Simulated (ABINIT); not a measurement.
AlP (F-43m), treated twice.

```
Al P
1.0
     0.00000    2.73648    2.73648
     2.73648    0.00000    2.73648
     2.73648    2.73648    0.00000
Al P
1 1
Direct
  0.00000 0.00000 0.00000
  0.75000 0.75000 0.75000
```

The cell and positions are those that the Materials Project relaxed with its own functionals (PBE, PBE+U or r2SCAN), kept fixed.

The first (ABINIT, G0W0 on LDA, norm-conserving files, 4×4×4 mesh, 201 bands, screening to 244.9 eV, Godby-Needs plasmon pole) moved the gap on the mesh from 1.46 eV to 2.44 eV.

What gap does the second give (ABINIT, evGW on LDA, norm-conserving files, 4×4×4 mesh, 201 bands, screening to 244.9 eV, Godby-Needs plasmon pole, carried to self-consistency)?

2.79 eV, that is +0.35 eV from the first. Updating W too weakens the screening and widens the gap further.

The 4×4×4 mesh is coarse for this cell, which bears on the long-range parts of exchange and screening.

In the updated screening the q = 0 part is built from Kohn-Sham bands under a rigid shift, the other q from the quasiparticle levels.

Measured cost of this study's runs, whether or not they are used above (ABINIT, LDA, AlP, 2 atoms, cutoff 18 Ha), all on 4 MPI ranks of Arm Neoverse V2, shared host:

| run | k-mesh | bands | screening cutoff | frequencies | runs | wall time |
| --- | --- | --- | --- | --- | --- | --- |
| SCF | 6×6×6 | – | – | – | 1 | 2.6 s |
| states at fixed density | 4×4×4 | 209 | – | – | 1 | 4.1 s |
| screening | 4×4×4 | 201 | 9 Ha | plasmon pole | 1 | 17 s |
| G0W0 self-energy | 4×4×4 | 201 | 9 Ha | plasmon pole | 1 | 40 s |
| screening, one cycle | 4×4×4 | 201 | 9 Ha | plasmon pole | 6 | 3.2 to 16 s each |
| evGW self-energy, one cycle | 4×4×4 | 201 | 9 Ha | plasmon pole | 3 | 4.5 min each |

Each time is that of one step. Some steps read the files of earlier runs, which need not all be listed here.

[Paths, hosts, dates, memory and timing lines, banners, echoed tables and standing remarks are left out of the program output.]

[Logs are printed without paths, hosts, clocks, repeated set-up lines and the standing remarks that a program may print on its own settings, such as how far it seeks lower states.]

[Runs of the session that timed out or met a known fault of the program may be left out.]

[Hosts, paths, dates, database ids (printed as entryN), source tags and the programs' standing remarks are cut or masked in the printed files.]

[G0W0 gaps are taken among the corrected bands and points alone; a level outside them can change the order at an edge.]

[Where the unnamed code stands beside ABINIT at settings called matched, ABINIT's density can come from a denser mesh and the files from another edition; pairs whose starting gaps differed by over 0.03 eV were left out, so agreement reads better than it is.]
